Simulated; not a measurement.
# Charge state 0 of O_i (6-fold void) in Ga2O3 (R-3c)

How does the lattice of Ga2O3 (R-3c) respond to O_i (6-fold void) at charge 0, and which states lie at the filling edge? The model is a cell of 80 host atoms with 1 O put in.

Program: an electronic-structure code. Level of theory: plane-wave PAW DFT, PBEsol; relaxation and single points of a defect supercell. Results are calculated unless marked as measured.

## Step 1: Starting point

The cell holds 81 atoms: 32 Ga and 49 O. Cell: a = 10.665 Å, b = 10.665 Å, c = 10.665 Å, α = 55.9°, β = 55.9°, γ = 55.9°. It derives from Ga2O3 (space group R-3c). Nearest the centre at fractional (0.011, 0.009, 0.480): O81 at 0.00 Å, Ga61 at 1.95 Å, Ga13 at 1.95 Å, O49 at 1.95 Å, O6 at 1.95 Å, O55 at 2.08 Å, O28 at 2.08 Å, O80 at 2.21 Å.

The host's dielectric constants go in as inputs: (4.48, 4.48, 4.34) for the electrons alone, (13.08, 13.08, 18.82) with the ions, from a response run on this crystal (DFPT, PBEsol) at that run's own cell.

The cell's shortest repeat is 10.0 Å.

## Step 2: Relaxation, PBEsol

Each atom starts 0.05 Å or so off its site in a random direction. Forces are taken at one point at (¼, ¼, ¼).

A first try with fixed occupations did not converge (131 cycles in all, 3.1 min). This run has a Fermi–Dirac width of 0.01 eV.

q0.relax_smeared/input.yaml reads:

```yaml
crystal:
  lattice:
    - [5.00103267, 2.88734759, 8.96582704]
    - [-5.00103267, 2.88734759, 8.96582704]
    - [0.0, -5.77469509, 8.96582708]
  atoms:
    - { symbol: Ga, position: [0.42786234, 0.42786234, 0.42786234] }
    - { symbol: Ga, position: [0.32213766, 0.32213766, 0.32213766] }
    - { symbol: Ga, position: [0.07213766, 0.07213766, 0.07213766] }
    - { symbol: Ga, position: [0.17786234, 0.17786234, 0.17786234] }
    - { symbol: O, position: [0.375, 0.2236078, 0.0263922] }
    - { symbol: O, position: [0.2236078, 0.0263922, 0.375] }
    - { symbol: O, position: [0.0263922, 0.375, 0.2236078] }
    - { symbol: O, position: [0.125, 0.2763922, 0.4736078] }
    - { symbol: O, position: [0.4736078, 0.125, 0.2763922] }
    - { symbol: O, position: [0.2763922, 0.4736078, 0.125] }
    - { symbol: Ga, position: [0.42786234, 0.42786234, 0.92786234] }
    - { symbol: Ga, position: [0.32213766, 0.32213766, 0.82213766] }
    - { symbol: Ga, position: [0.07213766, 0.07213766, 0.57213766] }
    - { symbol: Ga, position: [0.17786234, 0.17786234, 0.67786234] }
    - { symbol: O, position: [0.375, 0.2236078, 0.5263922] }
    - { symbol: O, position: [0.2236078, 0.0263922, 0.875] }
    - { symbol: O, position: [0.0263922, 0.375, 0.7236078] }
    - { symbol: O, position: [0.125, 0.2763922, 0.9736078] }
    - { symbol: O, position: [0.4736078, 0.125, 0.7763922] }
    - { symbol: O, position: [0.2763922, 0.4736078, 0.625] }
    - { symbol: Ga, position: [0.42786234, 0.92786234, 0.42786234] }
    - { symbol: Ga, position: [0.32213766, 0.82213766, 0.32213766] }
    - { symbol: Ga, position: [0.07213766, 0.57213766, 0.07213766] }
    - { symbol: Ga, position: [0.17786234, 0.67786234, 0.17786234] }
    - { symbol: O, position: [0.375, 0.7236078, 0.0263922] }
    - { symbol: O, position: [0.2236078, 0.5263922, 0.375] }
    - { symbol: O, position: [0.0263922, 0.875, 0.2236078] }
    - { symbol: O, position: [0.125, 0.7763922, 0.4736078] }
    - { symbol: O, position: [0.4736078, 0.625, 0.2763922] }
    - { symbol: O, position: [0.2763922, 0.9736078, 0.125] }
    - { symbol: Ga, position: [0.42786234, 0.92786234, 0.92786234] }
    - { symbol: Ga, position: [0.32213766, 0.82213766, 0.82213766] }
    - { symbol: Ga, position: [0.07213766, 0.57213766, 0.57213766] }
    - { symbol: Ga, position: [0.17786234, 0.67786234, 0.67786234] }
    - { symbol: O, position: [0.375, 0.7236078, 0.5263922] }
    - { symbol: O, position: [0.2236078, 0.5263922, 0.875] }
    - { symbol: O, position: [0.0263922, 0.875, 0.7236078] }
    - { symbol: O, position: [0.125, 0.7763922, 0.9736078] }
    - { symbol: O, position: [0.4736078, 0.625, 0.7763922] }
    - { symbol: O, position: [0.2763922, 0.9736078, 0.625] }
    - { symbol: Ga, position: [0.92786234, 0.42786234, 0.42786234] }
    - { symbol: Ga, position: [0.82213766, 0.32213766, 0.32213766] }
    - { symbol: Ga, position: [0.57213766, 0.07213766, 0.07213766] }
    - { symbol: Ga, position: [0.67786234, 0.17786234, 0.17786234] }
    - { symbol: O, position: [0.875, 0.2236078, 0.0263922] }
    - { symbol: O, position: [0.7236078, 0.0263922, 0.375] }
    - { symbol: O, position: [0.5263922, 0.375, 0.2236078] }
    - { symbol: O, position: [0.625, 0.2763922, 0.4736078] }
    - { symbol: O, position: [0.9736078, 0.125, 0.2763922] }
    - { symbol: O, position: [0.7763922, 0.4736078, 0.125] }
    - { symbol: Ga, position: [0.92786234, 0.42786234, 0.92786234] }
    - { symbol: Ga, position: [0.82213766, 0.32213766, 0.82213766] }
    - { symbol: Ga, position: [0.57213766, 0.07213766, 0.57213766] }
    - { symbol: Ga, position: [0.67786234, 0.17786234, 0.67786234] }
    - { symbol: O, position: [0.875, 0.2236078, 0.5263922] }
    - { symbol: O, position: [0.7236078, 0.0263922, 0.875] }
    - { symbol: O, position: [0.5263922, 0.375, 0.7236078] }
    - { symbol: O, position: [0.625, 0.2763922, 0.9736078] }
    - { symbol: O, position: [0.9736078, 0.125, 0.7763922] }
    - { symbol: O, position: [0.7763922, 0.4736078, 0.625] }
    - { symbol: Ga, position: [0.92786234, 0.92786234, 0.42786234] }
    - { symbol: Ga, position: [0.82213766, 0.82213766, 0.32213766] }
    - { symbol: Ga, position: [0.57213766, 0.57213766, 0.07213766] }
    - { symbol: Ga, position: [0.67786234, 0.67786234, 0.17786234] }
    - { symbol: O, position: [0.875, 0.7236078, 0.0263922] }
    - { symbol: O, position: [0.7236078, 0.5263922, 0.375] }
    - { symbol: O, position: [0.5263922, 0.875, 0.2236078] }
    - { symbol: O, position: [0.625, 0.7763922, 0.4736078] }
    - { symbol: O, position: [0.9736078, 0.625, 0.2763922] }
    - { symbol: O, position: [0.7763922, 0.9736078, 0.125] }
    - { symbol: Ga, position: [0.92786234, 0.92786234, 0.92786234] }
    - { symbol: Ga, position: [0.82213766, 0.82213766, 0.82213766] }
    - { symbol: Ga, position: [0.57213766, 0.57213766, 0.57213766] }
    - { symbol: Ga, position: [0.67786234, 0.67786234, 0.67786234] }
    - { symbol: O, position: [0.875, 0.7236078, 0.5263922] }
    - { symbol: O, position: [0.7236078, 0.5263922, 0.875] }
    - { symbol: O, position: [0.5263922, 0.875, 0.7236078] }
    - { symbol: O, position: [0.625, 0.7763922, 0.9736078] }
    - { symbol: O, position: [0.9736078, 0.625, 0.7763922] }
    - { symbol: O, position: [0.7763922, 0.9736078, 0.625] }
    - { symbol: O, position: [0.011448, 0.008816, 0.479736] }
  host:
    repeats: [2, 2, 2]
    atoms:
      - { symbol: Ga, position: [0.85572467, 0.85572467, 0.85572467] }
      - { symbol: Ga, position: [0.64427533, 0.64427533, 0.64427533] }
      # ... 8 more atoms of the perfect host
basis:
  ecutwfc: 420
  xc_grid: 2
hamiltonian:
  xc: pbesol
  pseudopotentials: { kind: paw, paw: { folder: soft_1 }, xc_functional: pbe }
kpoints:
  mp_grid: { grid: [1, 1, 1], shift: [0.25, 0.25, 0.25] }
scf:
  occupations: { method: fermi_dirac, width: 0.01 }
  max_iter: 60
output:
  forces: true
  charged_corrections:
    epsilon: [4.48, 4.48, 4.34]
    static_epsilon: [13.08, 13.08, 18.82]
    defect_position: [0.011448, 0.008816, 0.479736]
relax:
  f_tol: 0.02
  max_steps: 80
  random_displacement: { amplitude: 0.05, seed: 8929 }
checkpoint:
  write: "../q0.relax_smeared.run"
  compress: false
  write_wavefunctions: true
  write_every: 100000
```

On the command line:

```bash
$ dft run input.yaml --threads 4 --pin off --max-ram 15073MiB --backend cpu --events-out ev --progress --plain --runs-dir out
```

Numbers of over 12 decimals in the logs are rounded to 6 here.

The program printed:

```text
[... repeated set-up lines and file paths are left out, and long positions are rounded to six places ...]
Engine: dft, aarch64-unknown-linux-gnu
Pseudopotentials: kind: paw
Pseudopotential: Ga, paw, valence charge 13, recommended cutoff 420 eV (normal), soft_1/Ga.paw
Pseudopotential: O, paw, valence charge 6, recommended cutoff 420 eV (normal), soft_1/O.paw
Functional definition: PBEsol
  exchange = pbesol_x
  correlation = pbesol_c
Crystal: 81 atoms, lattice volume = 776.784 Å³
Basis set: ecut = 420 eV, 15215 PW (Γ), exchange–correlation on 144×144×144 points (8 copies of the dense FFT grid, shifted against one another)
Bands: 436, of which v1, the nominal top of the filled ones, is band 355 counted from 1 (354 counted from 0)
Symmetry: 1 space group operations
k-points: 1
Non-local potential: Ga, projectors of the file, l = 0: 2, l = 1: 2, l = 2: 3, l = 3: 1
Non-local potential: O, projectors of the file, l = 0: 2, l = 1: 2, l = 2: 1
PAW form: soft (Blöchl's): semilocal exchange-correlation on the pseudo side does not see the compensation charge
PAW frozen core: Ga, regenerated for the run's functional, and the local potential with it (the file was generated under x = pbe(κ = 0.804, μ = 0.219515), c = pbe(β = 0.066725))
PAW frozen core: O, regenerated for the run's functional, and the local potential with it (the file was generated under x = pbe(κ = 0.804, μ = 0.219515), c = pbe(β = 0.066725))
PAW one-centre angular grid: Ga, 590 points (default); XC on 64 Gauss nodes
PAW one-centre angular grid: O, 110 points (default); XC on 64 Gauss nodes
Initial density: superposition of atomic densities (chi_scale 0.1, normalization cell, long waves kept (reshape's long-wave potential 0.30 eV rms))
Initial wavefunctions: pseudopotential atomic-orbital guess
Functional: x = pbesol(κ = 0.804, μ = 0.123457), c = pbesol(β = 0.046)
SCF iter   1: F=—  HF=-147303.868525 eV  |F-HF|=—  |Δ(HF+E_count)|=         —  Δρ=1.31e-1  dr2=9.13e1  ethr=3.10e-3  ⟨swp⟩=5.0  Hψ=1396  notcnv=0  defer=19
preconditioner: auto → Resta (q_TF=auto, 2.688 Å⁻¹)  ε∞=4.5  [insulator: Δε(μ)=0.738 eV  Ē_g=18.921 eV  σ=0.010 eV  W_gap=1.00  n_scr=276 (ndim 8)  ℏωp=35.5 eV  f_vac=0.000  D(μ)=0.00/eV (n_scr^D=0)  ε∞_Penn≈4.5]
SCF iter   2: F=—  HF=-147289.560540 eV  |F-HF|=—  |Δ(HF+E_count)|=    1.43e1  Δρ=6.17e-2  dr2=1.38e1  ethr=3.10e-3  ⟨swp⟩=3.0  Hψ=816  notcnv=0  defer=75
SCF iter   3: F=—  HF=-147285.149275 eV  |F-HF|=—  |Δ(HF+E_count)|=    4.41e0  Δρ=4.17e-2  dr2=5.44e0  ethr=1.95e-3  ⟨swp⟩=2.0  Hψ=815  notcnv=0  defer=75
SCF iter   4: F=—  HF=-147284.456820 eV  |F-HF|=—  |Δ(HF+E_count)|=   6.92e-1  Δρ=3.02e-2  dr2=2.85e0  ethr=7.67e-4  ⟨swp⟩=3.0  Hψ=728  notcnv=0  defer=75
SCF iter   5: F=—  HF=-147283.983531 eV  |F-HF|=—  |Δ(HF+E_count)|=   4.73e-1  Δρ=1.92e-2  dr2=1.16e0  ethr=4.02e-4  ⟨swp⟩=2.0  Hψ=674  notcnv=0  defer=75
SCF iter   6: F=—  HF=-147284.421816 eV  |F-HF|=—  |Δ(HF+E_count)|=   4.38e-1  Δρ=3.33e-2  dr2=3.11e0  ethr=1.64e-4  ⟨swp⟩=2.0  Hψ=863  notcnv=0  defer=75  recentre
SCF iter   7: F=—  HF=-147283.957009 eV  |F-HF|=—  |Δ(HF+E_count)|=   4.65e-1  Δρ=1.17e-2  dr2=4.24e-1  ethr=1.64e-4  ⟨swp⟩=2.0  Hψ=722  notcnv=0  defer=75
SCF iter   8: F=—  HF=-147283.988055 eV  |F-HF|=—  |Δ(HF+E_count)|=   3.10e-2  Δρ=1.91e-2  dr2=9.46e-1  ethr=5.97e-5  ⟨swp⟩=1.0  Hψ=502  notcnv=0  defer=75
SCF iter   9: F=—  HF=-147283.975870 eV  |F-HF|=—  |Δ(HF+E_count)|=   1.22e-2  Δρ=1.65e-2  dr2=7.79e-1  ethr=5.97e-5  ⟨swp⟩=1.0  Hψ=361  notcnv=0  defer=75
SCF iter  10: F=—  HF=-147283.954378 eV  |F-HF|=—  |Δ(HF+E_count)|=   2.15e-2  Δρ=9.01e-3  dr2=2.27e-1  ethr=5.97e-5  ⟨swp⟩=1.0  Hψ=361  notcnv=0  defer=75
SCF iter  11: F=—  HF=-147283.951391 eV  |F-HF|=—  |Δ(HF+E_count)|=   2.99e-3  Δρ=4.51e-3  dr2=5.99e-2  ethr=3.20e-5  ⟨swp⟩=1.0  Hψ=361  notcnv=0  defer=75
SCF iter  12: F=—  HF=-147283.951450 eV  |F-HF|=—  |Δ(HF+E_count)|=   5.84e-5  Δρ=4.91e-3  dr2=7.54e-2  ethr=8.44e-6  ⟨swp⟩=1.0  Hψ=361  notcnv=0  defer=75
SCF iter  13: F=—  HF=-147283.951400 eV  |F-HF|=—  |Δ(HF+E_count)|=   4.95e-5  Δρ=4.84e-3  dr2=7.15e-2  ethr=8.44e-6  ⟨swp⟩=1.0  Hψ=361  notcnv=0  defer=75
SCF iter  14: F=—  HF=-147283.950286 eV  |F-HF|=—  |Δ(HF+E_count)|=   1.11e-3  Δρ=5.35e-4  dr2=8.38e-4  ethr=8.44e-6  ⟨swp⟩=1.0  Hψ=361  notcnv=0  defer=75
SCF iter  15: F=—  HF=-147283.949431 eV  |F-HF|=—  |Δ(HF+E_count)|=   8.54e-4  Δρ=2.73e-4  dr2=2.52e-4  ethr=1.18e-7  ⟨swp⟩=1.0  Hψ=361  notcnv=0  defer=75
SCF iter  16: F=—  HF=-147283.949428 eV  |F-HF|=—  |Δ(HF+E_count)|=   3.63e-6  Δρ=1.08e-4  dr2=4.07e-5  ethr=3.54e-8  ⟨swp⟩=1.0  Hψ=361  notcnv=0  defer=75
SCF iter  17: F=-147283.949422 eV  HF=-147283.949427 eV  |F-HF|=4.94e-6  |Δ(HF+E_count)|=   5.89e-7  Δρ=4.88e-5  dr2=7.03e-6  ethr=1.41e-9  ⟨swp⟩=2.0  Hψ=950  notcnv=0
SCF 1 converged in 17 iterations: F = -147283.949422 eV  dr2 = 7.03e-6
  greatest PAW one-centre occupation: 0.998 electrons in one spin orbital (limit 2), on the Ga atom at site 20 (counted from 0), in its partial waves of l = 2
relax step   1: F+E_penalty+E_count = -147283.94942231 eV  Δ(F+E_penalty+E_count) = +0.000e0 eV  max|allowed force component| = 3.047e0 eV/Å  Δτ_max = 0.0000 Å  (17 SCF iters, dr2 threshold 1.00e-5 eV, accepted)
[... the SCF cycles and remarks between the steps are left out from here to the last step ...]
relax step   2: F+E_penalty+E_count = -147286.06931316 eV  Δ(F+E_penalty+E_count) = -2.120e0 eV  max|allowed force component| = 1.174e0 eV/Å  Δτ_max = 0.1374 Å  (14 SCF iters, dr2 threshold 1.00e-4 eV, accepted)
relax step   3: F+E_penalty+E_count = -147286.76209277 eV  Δ(F+E_penalty+E_count) = -6.928e-1 eV  max|allowed force component| = 6.161e-1 eV/Å  Δτ_max = 0.1305 Å  (12 SCF iters, dr2 threshold 8.61e-5 eV, accepted)
relax step   4: F+E_penalty+E_count = -147286.98552505 eV  Δ(F+E_penalty+E_count) = -2.234e-1 eV  max|allowed force component| = 5.931e-1 eV/Å  Δτ_max = 0.1478 Å  (8 SCF iters, dr2 threshold 5.63e-5 eV, accepted)
relax step   5: F+E_penalty+E_count = -147286.92687603 eV  Δ(F+E_penalty+E_count) = +5.865e-2 eV  max|allowed force component| = 1.175e0 eV/Å  Δτ_max = 0.1951 Å  (7 SCF iters, dr2 threshold 9.69e-5 eV, rejected (line search))
relax step   6: F+E_penalty+E_count = -147287.18125260 eV  Δ(F+E_penalty+E_count) = -1.957e-1 eV  max|allowed force component| = 4.275e-1 eV/Å  Δτ_max = 0.0947 Å  (10 SCF iters, accepted)
relax step   7: F+E_penalty+E_count = -147287.30943752 eV  Δ(F+E_penalty+E_count) = -1.282e-1 eV  max|allowed force component| = 7.972e-1 eV/Å  Δτ_max = 0.0975 Å  (6 SCF iters, dr2 threshold 9.49e-5 eV, accepted)
relax step   8: F+E_penalty+E_count = -147287.51658085 eV  Δ(F+E_penalty+E_count) = -2.071e-1 eV  max|allowed force component| = 1.318e0 eV/Å  Δτ_max = 0.1466 Å  (7 SCF iters, dr2 threshold 1.00e-4 eV, accepted)
relax step   9: F+E_penalty+E_count = -147287.52518019 eV  Δ(F+E_penalty+E_count) = -8.599e-3 eV  max|allowed force component| = 5.422e0 eV/Å  Δτ_max = 0.1950 Å  (6 SCF iters, dr2 threshold 1.00e-4 eV, accepted)
relax step  10: F+E_penalty+E_count = -147288.29038372 eV  Δ(F+E_penalty+E_count) = -7.652e-1 eV  max|allowed force component| = 2.772e0 eV/Å  Δτ_max = 0.2000 Å  (7 SCF iters, dr2 threshold 1.00e-4 eV, accepted)
relax step  11: F+E_penalty+E_count = -147288.77119431 eV  Δ(F+E_penalty+E_count) = -4.808e-1 eV  max|allowed force component| = 9.339e-1 eV/Å  Δτ_max = 0.2000 Å  (7 SCF iters, dr2 threshold 1.00e-4 eV, accepted)
relax step  12: F+E_penalty+E_count = -147288.94630238 eV  Δ(F+E_penalty+E_count) = -1.751e-1 eV  max|allowed force component| = 3.414e-1 eV/Å  Δτ_max = 0.2000 Å  (6 SCF iters, dr2 threshold 9.90e-5 eV, accepted)
relax step  13: F+E_penalty+E_count = -147288.97541567 eV  Δ(F+E_penalty+E_count) = -2.911e-2 eV  max|allowed force component| = 3.488e-1 eV/Å  Δτ_max = 0.2000 Å  (7 SCF iters, dr2 threshold 1.32e-5 eV, accepted)
relax step  14: F+E_penalty+E_count = -147289.04157093 eV  Δ(F+E_penalty+E_count) = -6.616e-2 eV  max|allowed force component| = 2.913e-1 eV/Å  Δτ_max = 0.2000 Å  (7 SCF iters, dr2 threshold 1.63e-5 eV, accepted)
relax step  15: F+E_penalty+E_count = -147289.09804489 eV  Δ(F+E_penalty+E_count) = -5.647e-2 eV  max|allowed force component| = 1.236e0 eV/Å  Δτ_max = 0.1945 Å  (6 SCF iters, dr2 threshold 5.92e-5 eV, accepted)
relax step  16: F+E_penalty+E_count = -147289.23405206 eV  Δ(F+E_penalty+E_count) = -1.360e-1 eV  max|allowed force component| = 2.079e-1 eV/Å  Δτ_max = 0.1980 Å  (7 SCF iters, dr2 threshold 1.00e-4 eV, accepted)
relax step  17: F+E_penalty+E_count = -147289.25194069 eV  Δ(F+E_penalty+E_count) = -1.789e-2 eV  max|allowed force component| = 4.498e-2 eV/Å  Δτ_max = 0.0344 Å  (6 SCF iters, dr2 threshold 2.70e-6 eV, accepted)
relax step  18: F+E_penalty+E_count = -147289.25212064 eV  Δ(F+E_penalty+E_count) = -1.799e-4 eV  max|allowed force component| = 7.277e-2 eV/Å  Δτ_max = 0.0086 Å  (6 SCF iters, accepted)
SCF iter   1: F=—  HF=-147289.253394 eV  |F-HF|=—  |Δ(HF+E_count)|=         —  Δρ=5.31e-4  dr2=6.02e-4  ethr=7.78e-7  ⟨swp⟩=5.0  Hψ=1072  notcnv=0  defer=75
SCF iter   2: F=—  HF=-147289.253268 eV  |F-HF|=—  |Δ(HF+E_count)|=   1.25e-4  Δρ=2.60e-4  dr2=1.40e-4  ethr=8.48e-8  ⟨swp⟩=2.0  Hψ=857  notcnv=0  defer=75
SCF iter   3: F=—  HF=-147289.253237 eV  |F-HF|=—  |Δ(HF+E_count)|=   3.10e-5  Δρ=5.08e-5  dr2=1.13e-5  ethr=1.96e-8  ⟨swp⟩=2.0  Hψ=716  notcnv=0  defer=75
SCF iter   4: F=—  HF=-147289.252423 eV  |F-HF|=—  |Δ(HF+E_count)|=   8.14e-4  Δρ=1.76e-5  dr2=1.69e-6  ethr=1.60e-9  ⟨swp⟩=2.0  Hψ=716  notcnv=0  defer=75
SCF iter   5: F=—  HF=-147289.252423 eV  |F-HF|=—  |Δ(HF+E_count)|=   1.22e-7  Δρ=9.96e-6  dr2=5.85e-7  ethr=2.38e-10  ⟨swp⟩=2.0  Hψ=716  notcnv=0  defer=75
SCF iter   6: F=-147289.252423 eV  HF=-147289.252423 eV  |F-HF|=4.54e-9  |Δ(HF+E_count)|=   1.11e-7  Δρ=1.67e-6  dr2=1.93e-8  ethr=1.41e-11  ⟨swp⟩=2.0  Hψ=1511  notcnv=0
SCF 19 converged in 6 iterations: F = -147289.252423 eV  dr2 = 1.93e-8
relax step  19: F+E_penalty+E_count = -147289.25242324 eV  Δ(F+E_penalty+E_count) = -3.026e-4 eV  max|allowed force component| = 7.915e-3 eV/Å  Δτ_max = 0.0050 Å  (6 SCF iters, accepted)
NSCF: frozen V_eff on 1 k-points
the band table was solved once a step of the walk had ended and its energy, with any forces and stress, was formed, with the checks that follow a solve (1474 applications of the Hamiltonian). They found nothing against the state; [...]
SCF converged after 6 iterations
Free energy (F): -147289.252423 eV
Harris-Foulkes:  -147289.252423 eV  (|F-HF|=4.54e-9)
Internal energy: -147289.252423 eV  (E = F + TS)
E sigma→0 (E₀):  -147289.252423 eV
Fermi energy:    10.978083 eV
--- Per-component energies (eV) ---
  E_band       = 12.326448
  E_kinetic    = 11882.895838
  E_local      = -51244.555894  (includes V_loc(G=0)·N_el)
  E_nonlocal   = -154.670184
  E_hartree    = 30730.660013
  E_xc         = -5440.799251
  E_vxc        = -6208.806712  (∫ρ·V_xc dr)
  E_paw        = -70491.490709  (= ΣΔE_a)
  E_vpaw       = -15723.891590  (= ΣTr[D̂ρ^β])
  E_aug_tail   = 0.032281  (compensation charges beyond the density's cutoff)
  E_ewald      = -62600.668958
  E_core_change = 29.344439  (= ΣΔE_core)
  E_smearing   = -0.000000  (= −TS)
  E_closure    = -0.000000  (closes the sum)
  Σ components = -147289.252423   (vs F -147289.252423, Δ=0.00e0)
--- Forces (eV/Å), atoms counted from 1 ---
  atom   1  Ga    -0.00025195    -0.00069616    -0.00030288
  atom   2  Ga    -0.00015912     0.00001496    -0.00006490
  [... 1 atom left out ...]
  atom   4  Ga    -0.00029153    -0.00136604    -0.00069655
  [... 1 atom left out ...]
  atom   6  O      0.00056061     0.00073970     0.00080618
  [... 6 atoms left out ...]
  atom  13  Ga    -0.00120272    -0.00060600    -0.00044449
  [... 14 atoms left out ...]
  atom  28  O      0.00035107    -0.00107361    -0.00101103
  [... 8 atoms left out ...]
  atom  37  O     -0.00061216    -0.00007650    -0.00186218
  [... 11 atoms left out ...]
  atom  49  O     -0.00010745     0.00239846    -0.00041471
  [... 5 atoms left out ...]
  atom  55  O     -0.00277798     0.00180351     0.00278162
  [... 5 atoms left out ...]
  atom  61  Ga    -0.00366248    -0.00558514     0.00791446
  [... 18 atoms left out ...]
  atom  80  O      0.00475586    -0.00704369    -0.00147336
  atom  81  O      0.00312465     0.00705048     0.00219395
  max |Σ_I F_I| component: 3.05e-5 eV/Å
--- Band table (eV) ---
  k-point 0: bands = ["-12.2191", "-9.7673", "-9.3212", "-9.0242", [... 428 left out ...] "20.7835", "20.8373", "20.9092", "20.9780"]
--- Relaxed structure (19 steps of the walk, 18 accepted, 0 SCFs on fresh bases) ---
  F+E_penalty+E_count = -147289.25242324 eV   max|allowed force component| = 7.915e-3 eV/Å
  atoms:
    - { symbol: Ga, position: [0.430425, 0.427512, 0.427423] }
    - { symbol: Ga, position: [0.324733, 0.323173, 0.319725] }
    [... 1 atom left out ...]
    - { symbol: Ga, position: [0.180622, 0.179224, 0.174277] }
    [... 1 atom left out ...]
    - { symbol: O, position: [0.222987, 0.027344, 0.373690] }
    [... 6 atoms left out ...]
    - { symbol: Ga, position: [0.072798, 0.070869, 0.571854] }
    [... 14 atoms left out ...]
    - { symbol: O, position: [0.129952, 0.773969, 0.468948] }
    [... 8 atoms left out ...]
    - { symbol: O, position: [0.031071, 0.870862, 0.729332] }
    [... 11 atoms left out ...]
    - { symbol: O, position: [0.980721, 0.131418, 0.262122] }
    [... 5 atoms left out ...]
    - { symbol: O, position: [0.879150, 0.234501, 0.522808] }
    [... 5 atoms left out ...]
    - { symbol: Ga, position: [0.943453, 0.928282, 0.405533] }
    [... 18 atoms left out ...]
    - { symbol: O, position: [0.741017, 0.911956, 0.673465] }
    - { symbol: O, position: [-0.158936, 0.011898, 0.572904] }
```

The job ended after 7.2 min (4 threads of Arm Neoverse V2, shared host; peak memory 2.2 GiB).

(Part 1 of 2 ends here.)

[Logs are printed without paths, hosts, clocks, repeated set-up lines and the standing remarks that a program may print on its own settings, such as how far it seeks lower states.]

[Hosts, paths, dates, database ids (printed as entryN), source tags and the programs' standing remarks are cut or masked in the printed files.]

[A defect's name tells the site on which it was built; relaxed atoms can leave that site.]

[For some hosts the program warned that the k-mesh of the response run may be too coarse for force constants and the static dielectric constant; such warnings are not shown here.]
